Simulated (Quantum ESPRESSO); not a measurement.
# PtS2 (P-3m1): functionals and potentials for phonons, part 6 of 7

Aim: how far do the phonons of PtS2 (P-3m1) hang on the functional and the potentials?

Quantum ESPRESSO 7.5; DFT LDA, scalar-relativistic, plane waves, PseudoDojo norm-conserving pseudopotentials.

So far. Step 23 (Modes with the sum rule, Wu-Cohen GGA, GBRV ultrasoft): With Wu-Cohen GGA and GBRV ultrasoft the highest optical mode lies at 329 cm⁻¹, -2.3 % from the first level, in a cell 4.2 % larger. Step 28 (Zone-centre response, vdW-DF-cx, GBRV ultrasoft): The acoustic modes at Γ come out as far as 24.4 cm⁻¹ from zero, where they should vanish, a sizeable error of basis and grid or of the response kernel of this functional.

### 29. Modes with the sum rule, vdW-DF-cx, GBRV ultrasoft

Level of this step: DFT vdW-DF-cx, scalar-relativistic, plane waves, GBRV ultrasoft pseudopotentials (Quantum ESPRESSO).

dynmat.in reads:

```
&input
   fildyn = 'g.dyn'
   asr = 'crystal'
   fileig = 'dynmat.eig'
/
```

Launch:

```console
> dynmat.x -in dynmat.in > dynmat.out
```

The log of the run:

```text
[banners, grids, parts of the stress and lines that vanish by symmetry left out]
[banner, memory and clock lines left out]
Program DYNMAT v.7.5

     Reading Dynamical Matrix from file g.dyn
     ...Force constants read
     ...epsilon and Z* not read (not found on file)
     Acoustic Sum Rule: || Z*(ASR) - Z*(orig)|| =    0.000000E+00
     Acoustic Sum Rule: ||dyn(ASR) - dyn(orig)||=    1.047903E-02
     A direction for q was not specified:TO-LO splitting will be absent

     Polarizability (A^3 units)
     multiply by 1.000000 for Clausius-Mossotti correction
         0.000000    0.000000    0.000000
         0.000000    0.000000    0.000000
         0.000000    0.000000    0.000000

     IR activities are in (D/A)^2/amu units

# mode   [cm-1]    [THz]      IR
    1     -0.00   -0.0000    0.0000
    2      0.00    0.0000    0.0000
[...]
8    320.92    9.6209    0.0000
    9    331.63    9.9421    0.0000

[end of the log left out, with the tail of the file of modes that dynmat.x writes under the same name]
```

Elapsed: 0.45 s, on 1 thread of Arm Neoverse V1, shared host.

Unit eigenvectors of the mass-weighted matrix after the sum rule; no LO-TO term. Modes at Γ, with each element's share of the kinetic energy:

```csv
mode,frequency (cm⁻¹),symmetry,Pt %,S %
1,0.0,acoustic,75,25
2,0.0,acoustic,75,25
3,0.0,acoustic,75,25
4,295.0,Eg,0,100
5,295.0,Eg,0,100
6,305.1,Eu,25,75
7,305.1,Eu,25,75
8,320.9,A2u,25,75
9,331.6,A1g,0,100
```

With vdW-DF-cx and GBRV ultrasoft the highest optical mode lies at 332 cm⁻¹, -1.5 % from the first level, in a cell 4.3 % larger.

### 30. Check by a frozen phonon, vdW-DF-cx, GBRV ultrasoft

The atoms are moved along one mode, by 0.015 Å at most in any Cartesian component, and the restoring forces give its frequency without the response code: a check of the response kernel of this functional.

frozen.in reads:

```
&control
   calculation = 'scf'
   prefix = 'x'
   outdir = './tmp'
   pseudo_dir = './pseudo'
   tprnfor = .true.
/
&system
   ibrav = 0
   nat = 3
   ntyp = 2
   ecutwfc = 40.0
   ecutrho = 240.0
   input_dft = 'vdw-df-cx'
   occupations = 'smearing'
   smearing = 'mv'
   degauss = 0.02
/
&electrons
   conv_thr = 1.0d-11
   mixing_beta = 0.7
   electron_maxstep = 100
/
ATOMIC_SPECIES
 Pt    195.0840  Pt.upf
 S      32.0600  S.upf
CELL_PARAMETERS angstrom
     3.580359288    0.000000000    0.000000000
    -1.790179644    3.100682098    0.000000000
     0.000000000    0.000000000    4.689198713
ATOMIC_POSITIONS crystal
 Pt     0.000000000   0.000000000   0.000000000
 S      0.333333333   0.666666667   0.260945351
 S      0.666666667   0.333333333   0.739054649
K_POINTS automatic
 9 9 6 0 0 0
```

Launch:

```console
> OMP_NUM_THREADS=1 mpirun -n 8 pw.x -nk 8 -in frozen.in > frozen.out
```

The log of the run:

```text
[banners, grids, parts of the stress and lines that vanish by symmetry left out]
[banner, memory and clock lines left out]
Program PWSCF v.7.5

[...]
Exchange-correlation= VDW-DF-CX
                           (   1   4  27   0   1   0   0)
[...]
kinetic-energy cutoff     =      40.0000  Ry
     charge density cutoff     =     240.0000  Ry
     scf convergence threshold =      1.0E-11
[...]
Exchange-correlation= VDW-DF-CX
                           (   1   4  27   0   1   0   0)
[...]
12 Sym. Ops., with inversion, found
[...]
number of k points=    62  Marzari-Vanderbilt smearing, width (Ry)=  0.0200
[...]
End of self-consistent calculation
[...]
the Fermi energy is    11.8493 ev
!    total energy              =    -258.62568660 Ry
[...]
convergence has been achieved in  12 iterations
[...]
atom    1 type  1   force =     0.00000000    0.00000000    0.00000000
     atom    2 type  2   force =    -0.00000000   -0.00000000   -0.00745277
     atom    3 type  2   force =     0.00000000    0.00000000    0.00745277
     Total force =     0.010540     Total SCF correction =     0.000006

     XML data file, charge density, pseudopotentials, collected wavefunctions
```

It took 16 s on 8 MPI ranks; 2.1 min of CPU time.

Numbers from this step:

```
frequency from the forces      : 329.9 cm⁻¹
frequency from linear response : 331.6 cm⁻¹
```

The forces give 329.9 cm⁻¹ against 331.6 cm⁻¹ from linear response after the sum rule.

### 31. A frozen mode, vdW-DF-cx, GBRV ultrasoft

The atoms are moved along one mode, by 0.015 Å at most in any Cartesian component, and the restoring forces give its frequency without the response code: a check of the response kernel of this functional.

frozen.in, as its differences from that of step 30:

```diff
@@ -32,4 +32,4 @@
  Pt     0.000000000   0.000000000   0.000000000
- S      0.333333333   0.666666667   0.260945351
- S      0.666666667   0.333333333   0.739054649
+ S      0.338481335   0.668583622   0.257746510
+ S      0.661518665   0.331416378   0.742253490
 K_POINTS automatic
```

The log of the run:

```text
[banners, grids, parts of the stress and lines that vanish by symmetry left out]
[banner, memory and clock lines left out]
Program PWSCF v.7.5

[...]
Exchange-correlation= VDW-DF-CX
                           (   1   4  27   0   1   0   0)
[...]
kinetic-energy cutoff     =      40.0000  Ry
     charge density cutoff     =     240.0000  Ry
     scf convergence threshold =      1.0E-11
[...]
Exchange-correlation= VDW-DF-CX
                           (   1   4  27   0   1   0   0)
[...]
2 Sym. Ops., with inversion, found
[...]
number of k points=   244  Marzari-Vanderbilt smearing, width (Ry)=  0.0200
[...]
End of self-consistent calculation
[...]
the Fermi energy is    11.8620 ev
!    total energy              =    -258.62569931 Ry
[...]
convergence has been achieved in  13 iterations
[...]
atom    1 type  1   force =     0.00000000    0.00000000    0.00000000
     atom    2 type  2   force =    -0.00606056   -0.00245401    0.00020522
     atom    3 type  2   force =     0.00606056    0.00245401   -0.00020522
     Total force =     0.009251     Total SCF correction =     0.000000

     XML data file, charge density, pseudopotentials, collected wavefunctions
```

Wall time 31 s (8 MPI ranks); 4.2 min of CPU time.

This step gave:

```
frequency from the forces      : 297.3 cm⁻¹
frequency from linear response : 295 cm⁻¹
```

The forces give 297.3 cm⁻¹ against 295.0 cm⁻¹ from linear response after the sum rule.

### 32. Relaxing the cell and atoms, LDA, JTH PAW

The potential files change with the level, under the same file names as before.

This step: DFT LDA, scalar-relativistic, plane waves, JTH PAW pseudopotentials (Quantum ESPRESSO 7.5).

relax.in reads:

```
&control
   calculation = 'vc-relax'
   prefix = 'x'
   outdir = './tmp'
   pseudo_dir = './pseudo'
   tprnfor = .true.
   tstress = .true.
   forc_conv_thr = 2.0d-05
   etot_conv_thr = 1.0d-07
   nstep = 40
/
&system
   ibrav = 0
   nat = 3
   ntyp = 2
   ecutwfc = 48
   ecutrho = 240.0
   occupations = 'smearing'
   smearing = 'mv'
   degauss = 0.02
/
&electrons
   conv_thr = 1.0d-11
   mixing_beta = 0.7
   electron_maxstep = 100
/
&ions
/
&cell
   press_conv_thr = 0.2
/
ATOMIC_SPECIES
 Pt    195.0840  Pt.upf
 S      32.0600  S.upf
CELL_PARAMETERS angstrom
     3.559536824    0.000000000    0.000000000
    -1.779768412    3.082649316    0.000000000
     0.000000000    0.000000000    4.549007616
ATOMIC_POSITIONS crystal
 Pt     0.000000000   0.000000000   0.000000000
 S      0.333333333   0.666666667   0.260779241
 S      0.666666667   0.333333333   0.739220759
K_POINTS automatic
 9 9 6 0 0 0
```

Launch:

```console
> OMP_NUM_THREADS=1 mpirun -n 8 pw.x -nk 8 -in relax.in > relax.out
```

The log of the run:

```text
[banners, grids, parts of the stress and lines that vanish by symmetry left out]
[banner, memory and clock lines left out]
Program PWSCF v.7.5

[...]
kinetic-energy cutoff     =      48.0000  Ry
     charge density cutoff     =     240.0000  Ry
     scf convergence threshold =      1.0E-11
[...]
energy convergence thresh.=      1.0E-07
     force convergence thresh. =      2.0E-05
     press convergence thresh. =      2.0E-01
     Exchange-correlation= SLA PW NOGX NOGC
                           (   1   4   0   0   0   0   0)
[...]
12 Sym. Ops., with inversion, found
[...]
number of k points=    62  Marzari-Vanderbilt smearing, width (Ry)=  0.0200
[...]
End of self-consistent calculation
[...]
the Fermi energy is    11.2103 ev
!    total energy              =    -854.60451783 Ry
[...]
press convergence thresh. =      2.0E-01
     Exchange-correlation= SLA PW NOGX NOGC
                           (   1   4   0   0   0   0   0)
[...]
12 Sym. Ops., with inversion, found
[...]
number of k points=    62  Marzari-Vanderbilt smearing, width (Ry)=  0.0200
[...]
c_bands:  1 eigenvalues not converged
[...]
End of self-consistent calculation
[...]
the Fermi energy is    11.2615 ev
!    total energy              =    -854.60457701 Ry
[...]
convergence has been achieved in  15 iterations
[...]
atom    1 type  1   force =     0.00000000    0.00000000    0.00000000
     atom    2 type  2   force =    -0.00000000   -0.00000000   -0.00000801
     atom    3 type  2   force =     0.00000000    0.00000000    0.00000801
     Total force =     0.000011     Total SCF correction =     0.000001
[...]
total   stress  (Ry/bohr**3)                   (kbar)     P=        0.01
[...]
XML data file, charge density, pseudopotentials, collected wavefunctions
```

It took 60 s on 8 MPI ranks.

The steps of the relaxation:

```
step  energy less that of the first step (eV)  largest force (eV/Å)  pressure (GPa)  volume (Å³)
   1                                   0.0000                0.0846            0.55        49.92
   2                                  -0.0004                0.0268           -0.09        50.05
   3                                  -0.0005                0.0215           -0.11        50.04
   4                                  -0.0005                0.0159           -0.10        50.01
   5                                  -0.0006                0.0100           -0.08        49.96
   6                                  -0.0007                0.0031           -0.06        49.90
   7                                  -0.0008                0.0049           -0.02        49.80
   8                                  -0.0008                0.0080            0.01        49.75
   9                                  -0.0008                0.0066            0.01        49.74
  10                                  -0.0008                0.0017            0.01        49.73
  11                                  -0.0008                0.0002            0.00        49.74
  12                                  -0.0008                0.0002            0.00        49.74
```

```
conventional cell, symmetrised  before  after  change
                         a (Å)   3.560  3.564  +0.1 %
                         b (Å)   3.560  3.564  +0.1 %
                         c (Å)   4.549  4.521  -0.6 %
              volume (Å³/atom)   16.64  16.58  -0.3 %
```

The atoms that moved most (Å, as changes of fractional coordinates times the final cell):

```csv
atom,dx,dy,dz,length
S2,0.000,0.000,0.010,0.010
S3,0.000,0.000,-0.010,0.010
```

The relaxed structure:

```
CELL_PARAMETERS angstrom
3.56423 0.00000 0.00000
-1.78212 3.08672 0.00000
0.00000 0.00000 4.52118
ATOMIC_POSITIONS crystal
Pt 0.00000 0.00000 0.00000
S 0.33333 0.66667 0.26299
S 0.66667 0.33333 0.73701
```

Read from the output:

```
volume per atom : 16.58 Å³
pressure        : 0.001 GPa
```

The volume changes by -0.3 % from the cell with which this run began.

### 33. Self-consistent run for the response, LDA, JTH PAW

scf.in reads:

```
&control
   calculation = 'scf'
   prefix = 'x'
   outdir = './tmp'
   pseudo_dir = './pseudo'
   tprnfor = .true.
   tstress = .true.
/
&system
   ibrav = 0
   nat = 3
   ntyp = 2
   ecutwfc = 40.0
   ecutrho = 200.0
   occupations = 'smearing'
   smearing = 'mv'
   degauss = 0.02
/
&electrons
   conv_thr = 1.0d-12
   mixing_beta = 0.7
   electron_maxstep = 100
/
ATOMIC_SPECIES
 Pt    195.0840  Pt.upf
 S      32.0600  S.upf
CELL_PARAMETERS angstrom
     3.564233841    0.000000000    0.000000000
    -1.782116920    3.086717052    0.000000000
     0.000000000    0.000000000    4.521181375
ATOMIC_POSITIONS crystal
 Pt     0.000000000   0.000000000   0.000000000
 S      0.333333333   0.666666667   0.262992218
 S      0.666666667   0.333333333   0.737007782
K_POINTS automatic
 9 9 6 0 0 0
```

Launch:

```console
> OMP_NUM_THREADS=1 mpirun -n 8 pw.x -nk 8 -in scf.in > scf.out
```

The log of the run:

```text
[banners, grids, parts of the stress and lines that vanish by symmetry left out]
[banner, memory and clock lines left out]
Program PWSCF v.7.5

[...]
kinetic-energy cutoff     =      40.0000  Ry
     charge density cutoff     =     200.0000  Ry
     scf convergence threshold =      1.0E-12
[...]
Exchange-correlation= SLA PW NOGX NOGC
                           (   1   4   0   0   0   0   0)
[...]
12 Sym. Ops., with inversion, found
[...]
number of k points=    62  Marzari-Vanderbilt smearing, width (Ry)=  0.0200
[...]
End of self-consistent calculation
[...]
the Fermi energy is    11.2624 ev
!    total energy              =    -854.60403089 Ry
[...]
convergence has been achieved in  16 iterations
[...]
atom    1 type  1   force =     0.00000000   -0.00000000    0.00000000
     atom    2 type  2   force =    -0.00000000    0.00000000    0.00006577
     atom    3 type  2   force =     0.00000000   -0.00000000   -0.00006577
     Total force =     0.000093     Total SCF correction =     0.000001
[...]
total   stress  (Ry/bohr**3)                   (kbar)     P=       -1.15
[...]
XML data file, charge density, pseudopotentials, collected wavefunctions
```

Run time: 7.5 s. Hardware: 8 MPI ranks.

Numbers from this step:

| Item | Value |
| --- | --- |
| pressure | -0.1150 GPa |

(Continued in part 7 of 7.)

[Host names and launcher messages were left out of these logs when they were recorded.]

[Logs are printed without paths, hosts, clocks, repeated set-up lines and the standing remarks that a program may print on its own settings, such as how far it seeks lower states.]

[Hosts, paths, dates, database ids (printed as entryN), source tags and the programs' standing remarks are cut or masked in the printed files.]
